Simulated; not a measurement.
# H_i (bond centre, by P) in BP (F-43m), charge +1, part 2 of 2

How does the lattice of BP (F-43m) respond to H_i (bond centre, by P) at charge +1, and which states lie at the filling edge? The model is a cell of 54 host atoms with 1 H put in.

Plane-wave PAW DFT, r2SCAN and HSE06; relaxation and single points of a defect supercell at fixed charge in a uniform background.

So far: Starting point; Relaxing the atoms, r2SCAN.

In doubt: a hybrid run on one k-point (step 3), which bears on gaps, levels and energies.

### 3. Relaxing the atoms, HSE06

Level of this step: plane-wave PAW DFT, HSE06; relaxation of all atoms of a supercell at fixed charge in a uniform background; PAW set soft_1.

A change of functional changes the forces, most of all where a carrier localises, so the structure is relaxed again under HSE06.

The sampling is now one point at (¼, ¼, ¼).

Input file qp1.hrelax/input.yaml:

```yaml
crystal:
  checkpoint: "../qp1.relax.run"
  host: checkpoint
total_charge: 1
basis:
  ecutwfc: 420
  xc_grid: 2
hamiltonian:
  xc: hse06
  pseudopotentials: { kind: paw, paw: { folder: soft_1 } }
kpoints:
  mp_grid: { grid: [1, 1, 1], shift: [0.25, 0.25, 0.25] }
scf:
  occupations: { method: fixed }
  max_iter: 80
output:
  forces: true
  charged_corrections:
    epsilon: 9.31
    static_epsilon: 9.42
    defect_position: [0.291667, 0.625, 0.625]
relax:
  f_tol: 0.03
  max_steps: 40
  escape_saddle: false
checkpoint:
  write: "../qp1.hrelax.run"
  compress: false
  write_wavefunctions: true
  write_every: 100000
```

The run is started by

```sh
$ dft run input.yaml --threads 4 --pin off --max-ram 14131MiB --backend cpu --events-out ev --progress --plain --runs-dir out
```

Numbers of over 12 decimals in the logs are rounded to 6 here.

What it wrote:

```text
[...]
Warning: kpoints.mp_grid.shift: disabling space-group detection — at a shift other than 0 and half a step a hybrid functional's run that is held to the crystal's symmetry can end above its lowest state, and by default nothing tells of it, so the full k-mesh [...]
crystal.checkpoint: the structure is that of <dir>, a `relax` run, at its step 14: its result, under r2scan at a charge of 1 e; 55 atoms read, 0 with a starting moment; this deck's functional is hse06; no density is read with it (checkpoint.read); [...]
exact exchange: scf.exx.singularity resolves to wigner_seitz, which cuts the screened interaction at the faces of the exchange supercell's Wigner-Seitz cell, so that each pair interacts once, at the shortest of its separations (the periodic images that this [...]
[...]
davidson cushion auto → on  (no smearing: the cushion is to keep the highest requested band from converging to the state above it; pin scf.eigensolver.cushion to override)
Crystal: 55 atoms, lattice volume = 630.129 Å³
Basis set: ecut = 420 eV, 12339 PW (Γ), exchange–correlation on 144×144×144 points (8 copies of the dense FFT grid, shifted against one another)
Bands: 163, of which v1, the nominal top of the filled ones, is band 108 counted from 1 (107 counted from 0)
Symmetry: 1 space group operations
k-points: 1
[...]
SCF iter   1: F=—  HF=-24672.372162 eV  |F-HF|=—  |Δ(HF+E_count)|=         —  Δρ=9.67e-2  dr2=6.68e1  ethr=1.00e-1  ⟨swp⟩=7.0  Hψ=649  notcnv=0
[...]
SCF iter  12: F=-24651.402533 eV  HF=-24651.402533 eV  |F-HF|=2.88e-8  |Δ(HF+E_count)|=   2.89e-7  Δρ=2.75e-6  dr2=8.63e-8  ethr=3.95e-10  ⟨swp⟩=4.0  Hψ=431  notcnv=0
SCF 1 converged in 12 iterations: F = -24651.402533 eV  dr2 = 8.63e-8
[...]
Exchange kernel: α = 0.2500, screened, ω = 0.2079 Å⁻¹, Wigner–Seitz truncation, v(0) = 835.3300 eV·Å³, q-mesh 1×1×1, nearest image of the exchange supercell L = 9.62 Å, pair-density grid 36×36×36, without the augmentation charges, whose exchange is taken in [...]
Frozen-core exchange: fock
[...]
SCF iter   8: F=-24670.483719 eV  HF=-24670.483721 eV  |F-HF|=1.90e-6  |Δ(HF+E_count)|=   2.46e-5  Δρ=1.66e-5  dr2=7.26e-6  ethr=3.24e-8  ⟨swp⟩=3.0  Hψ=387  notcnv=0
SCF 2 stopped early in 8 iterations: F = -24670.483719 eV  dr2 = 7.26e-6
  Residual-converged pass: ⟨swp⟩=4.0  Hψ=479  notcnv=0  max |occ|·‖R‖ = 5.3e-6 eV (tolerance 6.7e-6 eV)  dr2=7.12e-6  dr2_onsite=3.41e-8  max |Δocc| = 0.0e0
hybrid outer 1: dexx = +7.397e-2 eV, tail = 2.29e-5 eV
SCF iter   1: F=—  HF=-24670.483471 eV  |F-HF|=—  |Δ(HF+E_count)|=         —  Δρ=2.07e-5  dr2=7.07e-6  ethr=5.30e-8  ⟨swp⟩=4.0  Hψ=367  notcnv=0
[...]
SCF iter   4: F=-24670.483470 eV  HF=-24670.483470 eV  |F-HF|=1.07e-8  |Δ(HF+E_count)|=   3.06e-8  Δρ=8.77e-7  dr2=1.39e-8  ethr=5.40e-11  ⟨swp⟩=4.0  Hψ=442  notcnv=0
SCF 3 converged in 4 iterations: F = -24670.483470 eV  dr2 = 1.39e-8
[...]
hybrid outer 2: dexx = +6.131e-7 eV, tail = 2.86e-8 eV, Δε = 5.43e-4 eV (about 2.62e-5 eV left of the loop's levels), ΔF = 3.89e-3 eV/Å (tail 4.48e-4)
WARN: the filled states extend beyond the cell (their overlap across the Brillouin zone is 0.385, against 0 in a metal and nearly 1 for localised states). With one k-point a hybrid's gap, moments and forces can then be wrong. [...]
relax step   1: F+E_penalty+E_count = -24670.48347014 eV  Δ(F+E_penalty+E_count) = +0.000e0 eV  max|allowed force component| = 1.414e-1 eV/Å  Δτ_max = 0.0000 Å  (24 SCF iters, accepted)
[...]
relax step   2: F+E_penalty+E_count = -24670.49626805 eV  Δ(F+E_penalty+E_count) = -1.280e-2 eV  max|allowed force component| = 7.595e-2 eV/Å  Δτ_max = 0.0074 Å  (10 SCF iters, dr2 threshold 1.25e-6 eV, accepted)
[...]
relax step   3: F+E_penalty+E_count = -24670.49992071 eV  Δ(F+E_penalty+E_count) = -3.653e-3 eV  max|allowed force component| = 1.389e-2 eV/Å  Δτ_max = 0.0044 Å  (11 SCF iters, accepted)
hybrid SCF converged: 2 outer / 11 inner (+0 warm-up), last move |dexx| = 7.77e-9 eV, tail = 3.19e-8 eV
Stability not checked: this state was not tested for a lower state beside it, because the functional holds exact exchange (a hybrid, or Hartree-Fock), whose exchange loop this test does not read (fock_operator; see scf.lower_state_search)
Free energy (F): -24670.499921 eV
[...]
Internal energy: -24670.499921 eV  (E = F + TS)
E sigma→0 (E₀):  -24670.499921 eV
Fermi energy:    8.525342 eV
[...]
--- Forces (eV/Å), atoms counted from 1 ---
  atom   1  B     -0.00157631    -0.00206070    -0.00167467
  atom   2  P      0.00272765     0.00559186     0.00620782
  [... 7 atoms left out ...]
  atom  10  P      0.00753655    -0.00565793    -0.00631688
  [... 1 atom left out ...]
  atom  12  P     -0.00158848     0.00414704     0.00882708
  [... 3 atoms left out ...]
  atom  16  P     -0.00203211     0.01050086     0.00547286
  atom  17  B     -0.00042609    -0.00170099    -0.00109550
  [... 10 atoms left out ...]
  atom  28  P      0.00829350     0.00592200     0.00781661
  atom  29  B     -0.00415796    -0.00199162    -0.00107979
  [... 3 atoms left out ...]
  atom  33  B     -0.00296739    -0.00060750    -0.00300142
  [... 1 atom left out ...]
  atom  35  B     -0.00201035    -0.00629297    -0.00586043
  [... 11 atoms left out ...]
  atom  47  B     -0.00091761    -0.00722093     0.00344850
  [... 7 atoms left out ...]
  atom  55  H      0.00163808     0.00713398     0.00570878
  max |Σ_I F_I| component: 1.06e-3 eV/Å
--- Charged-cell corrections in eV (Makov–Payne, q = +1.000 e, ε = 9.420) ---
[...]
E_corr1          = +0.257494  (monopole, q²α_M/2εL)
[...]
--- Band table (eV) ---
[...]
guard bands above this table: 15 of the run's 163 bands. The solve was not asked for them (output.publish_guard_bands: true or output.eigenvalues: true publishes all)
--- Relaxed structure (3 steps of the walk, 3 accepted, 0 SCFs on fresh bases) ---
  F+E_penalty+E_count = -24670.49992071 eV   max|allowed force component| = 1.389e-2 eV/Å
  atoms:
    - { symbol: B, position: [-0.001249, 0.001250, -0.000140] }
    - { symbol: P, position: [0.247657, 0.249687, 0.248358] }
    [... 7 atoms left out ...]
    - { symbol: P, position: [0.235059, 0.571789, 0.570441] }
    [... 1 atom left out ...]
    - { symbol: P, position: [0.247648, 0.582827, 0.920721] }
    [... 3 atoms left out ...]
    - { symbol: P, position: [0.247668, 0.922236, 0.581552] }
    - { symbol: B, position: [-0.004956, 0.670531, 0.669114] }
    [... 10 atoms left out ...]
    - { symbol: P, position: [0.591422, 0.585410, 0.584054] }
    - { symbol: B, position: [0.330601, 0.328527, 0.666112] }
    [... 3 atoms left out ...]
    - { symbol: B, position: [0.330524, 0.667397, 0.327017] }
    [... 1 atom left out ...]
    - { symbol: B, position: [0.343488, 0.680219, 0.678790] }
    [... 11 atoms left out ...]
    - { symbol: B, position: [0.664342, 0.335647, 0.667563] }
    [... 7 atoms left out ...]
    - { symbol: H, position: [0.359332, 0.599397, 0.595042] }
```

Run time: 3.1 min. Hardware: 4 threads of Arm Neoverse V1, shared host; peak memory 1.3 GiB.

Step by step:

| step | energy less that of the first step (eV) | largest force component (eV/Å) |
| --- | --- | --- |
| 1 | 0.0000 | 0.1414 |
| 2 | -0.0128 | 0.0759 |
| 3 | -0.0165 | 0.0139 |

The largest force component ends at 0.0139 eV/Å, within the tolerance of 0.03 eV/Å. The energy fell by 0.02 eV.

Neighbours of H55 at the end:

| atom | distance (Å) |
| --- | --- |
| B35 | 1.290 |
| P10 | 1.490 |
| P28 | 2.120 |
| B33 | 2.450 |
| B29 | 2.467 |
| P16 | 2.687 |
| P12 | 2.703 |
| B51 | 2.877 |
| B47 | 2.893 |

### 4. Single point

Defect states can disperse in a cell of this size, so the energy is taken again at a 2×2×2 shifted mesh, on the relaxed structure. This run also reports how far each state near the gap is spread.

The sampling is now a 2×2×2 shifted mesh.

Input file qp1.hyb/input.yaml:

```yaml
crystal:
  checkpoint: "../qp1.hrelax.run"
  host: checkpoint
total_charge: 1
basis:
  ecutwfc: 420
  xc_grid: 2
hamiltonian:
  xc: hse06
  pseudopotentials: { kind: paw, paw: { folder: soft_1 } }
kpoints:
  mp_grid: { grid: [2, 2, 2], shift: [0.5, 0.5, 0.5] }
scf:
  occupations: { method: fixed }
  max_iter: 80
output:
  forces: true
  charged_corrections:
    epsilon: 9.31
    static_epsilon: 9.42
    defect_position: [0.291667, 0.625, 0.625]
  eigenvalues: true
  eigenstates: { localisation: true }
  populations: true
checkpoint:
  read: "../qp1.hrelax.run"
  write: "../qp1.hyb.run"
  compress: false
  write_wavefunctions: false
  write_every: 100000
```

What it wrote:

```text
[...]
Crystal: 55 atoms, lattice volume = 630.129 Å³
Basis set: ecut = 420 eV, 12339 PW (Γ), exchange–correlation on 144×144×144 points (8 copies of the dense FFT grid, shifted against one another)
Bands: 163, of which v1, the nominal top of the filled ones, is band 108 counted from 1 (107 counted from 0)
Symmetry: 1 space group operations
[...]
k-points: 4 of 8 (time reversal used)
[...]
Stability of the state it starts from, as read at its close in the unpolarized treatment: not read, because the functional holds exact exchange (a hybrid, or Hartree-Fock), whose exchange loop this test does not read (fock_operator)
[...]
SCF iter   5: F=-24659.295554 eV  HF=-24659.295591 eV  |F-HF|=3.61e-5  |Δ(HF+E_count)|=   1.45e-4  Δρ=8.84e-5  dr2=6.94e-5  ethr=3.66e-7  ⟨swp⟩=4.0  Hψ=1717  notcnv=0
SCF 1 stopped early in 5 iterations: F = -24659.295554 eV  dr2 = 6.94e-5
[...]
Frozen-core exchange: fock
[...]
[... 19 atoms left out ...]
  atom  55  H     -0.00747348    -0.07740422    -0.08017910
  max |Σ_I F_I| component: 8.66e-5 eV/Å
--- Charged-cell corrections in eV (Makov–Payne, q = +1.000 e, ε = 9.310 of the electrons, 9.420 with the ions) ---
[...]
E_corr1          = +0.260537  (monopole, q²α_M/2εL)
  F Makov-Payne    = n/a  (the rows are of the electrons' constant alone; dft place-levels tells what screens the charge)
[...]
--- Band table (eV) ---
[...]
[... further k-points left out ...]
--- Löwdin populations: 55 sites ---
  site symbol       q [e]
     0      B      3.6262
     1      P      4.2891
  [... 7 atoms left out ...]
     9      P      4.1469
  [... 1 atom left out ...]
    11      P      4.2840
  [... 3 atoms left out ...]
    15      P      4.2840
    16      B      3.6399
  [... 4 atoms left out ...]
    21      P      4.2951
  [... 5 atoms left out ...]
    27      P      4.2691
    28      B      3.6414
  [... 3 atoms left out ...]
    32      B      3.6407
  [... 1 atom left out ...]
    34      B      3.4663
  [... 19 atoms left out ...]
    54      H      0.9180
  spilling = 0.007938 (of n_electrons = 216.000000)
[key lines of the parts left out:]
Free energy (F): -24677.871336 eV
Fermi energy:    8.571790 eV
```

Wall time 6.3 min (4 threads); peak memory 7.4 GiB; 25 min of CPU time.

In the SCF lines HF is the Harris–Foulkes energy and dr2 the Hartree energy of the density residual, in eV; the loop may stop once dr2 is under the threshold and the program's other checks hold. Hψ counts applications of the Hamiltonian.

Under HSE06 at a 2×2×2 shifted mesh the largest force component on this structure is 0.20 eV/Å, so it isn't at rest in these settings.

From eigenstates.tsv, first k-point; energies on the run's zero. The participation number counts the atoms that a state is spread over, of 55; bands count from 0.

| spin | band | energy (eV) | occupation | participation | largest share on | share |
| --- | --- | --- | --- | --- | --- | --- |
| both | 102 | 7.257 | 2.00 | 46.6 | B51 | 0.03 |
| both | 103 | 7.609 | 2.00 | 53.0 | B7 | 0.03 |
| both | 104 | 7.610 | 2.00 | 52.9 | B45 | 0.03 |
| both | 105 | 7.894 | 2.00 | 52.5 | B9 | 0.03 |
| both | 106 | 8.567 | 2.00 | 52.7 | B1 | 0.02 |
| both | 107 | 8.572 | 2.00 | 52.7 | B27 | 0.02 |
| both | 108 | 10.592 | 0.00 | 15.1 | P10 | 0.20 |
| both | 109 | 11.227 | 0.00 | 53.9 | P10 | 0.03 |
| both | 110 | 11.257 | 0.00 | 53.8 | P10 | 0.02 |
| both | 111 | 11.301 | 0.00 | 43.7 | B35 | 0.07 |
| both | 112 | 11.602 | 0.00 | 52.0 | B17 | 0.03 |

Under HSE06 at the first k-point of a 2×2×2 shifted mesh, the highest filled state is spread over 53 of 55 atoms, and the lowest empty one, 2.02 eV above it, is spread over 15 of 55 atoms.

Valence electrons by atom (Löwdin), nearest atoms first, with the excess over far atoms of the same element, which can also hold differences between inequivalent host sites (the log counts sites from 0):

| atom | distance from the centre (Å) | electrons | excess |
| --- | --- | --- | --- |
| H55 | 0.54 | 0.918 | - |
| B35 | 1.26 | 3.466 | -0.159 |
| P10 | 1.29 | 4.147 | -0.139 |
| B17 | 2.50 | 3.640 | 0.014 |
| P12 | 2.50 | 4.284 | -0.002 |
| P16 | 2.51 | 4.284 | -0.002 |
| B29 | 2.53 | 3.641 | 0.016 |
| B33 | 2.54 | 3.641 | 0.015 |

From the caveats of place-levels on the HSE06 run of this state at a 2×2×2 shifted mesh, each cut to its opening words:

- charge +1: how wide its charge is, is not read beside other atoms or cores, and a band state would take no correction

### 5. Results

```json
{"charge": "+1", "total moment": "none, the run has no spin polarisation", "energy gained in the first finished relaxation of this state as set up": "7.38 eV, from the start as set up", "largest displacement from the places given at the start (HSE06)": "0.55 Å, counted against the far atoms", "neighbours of H55 (HSE06)": "B 1.29, P 1.49, P 2.12, B 2.45, B 2.47, P 2.69, P 2.70 Å", "correction by place-levels, image charge and alignment (HSE06)": "0.29 eV", "highest filled state at the first k-point": "spread over 53 of 55 atoms", "lowest empty state at the first k-point": "2.02 eV above it, spread over 15 of 55 atoms"}
```

What this shows: At charge +1 the cell relaxes by 7.38 eV from its start (a figure that depends in part on that start) in its first finished relaxation; after the last one (HSE06) atoms stand up to 0.55 Å from the places given at the start; at the first k-point the highest filled state is spread over 53 of 55 atoms and the lowest empty one lies 2.02 eV above it. place-levels (HSE06) holds charge +1 at 0 μB, and puts (+1/0) at 1.03 eV above the valence top, with a gap of 1.87 eV. The energy fell by 7.384 eV from the randomly displaced start; against the sites as typed, H55 ends farthest off, by 0.53 Å, once the mean shift is taken out. Under HSE06, from the first step to the last the energy fell by 0.016 eV, and the largest move was 0.009 Å (B53). Keep in mind: force components of up to 0.20 eV/Å remain in a run at the final settings.

[Logs are printed without paths, hosts, clocks, repeated set-up lines and the standing remarks that a program may print on its own settings, such as how far it seeks lower states.]

[Hosts, paths, dates, database ids (printed as entryN), source tags and the programs' standing remarks are cut or masked in the printed files.]

[A defect's name tells the site on which it was built; relaxed atoms can leave that site.]

[For some hosts the program warned that the k-mesh of the response run may be too coarse for force constants and the static dielectric constant; such warnings are not shown here.]
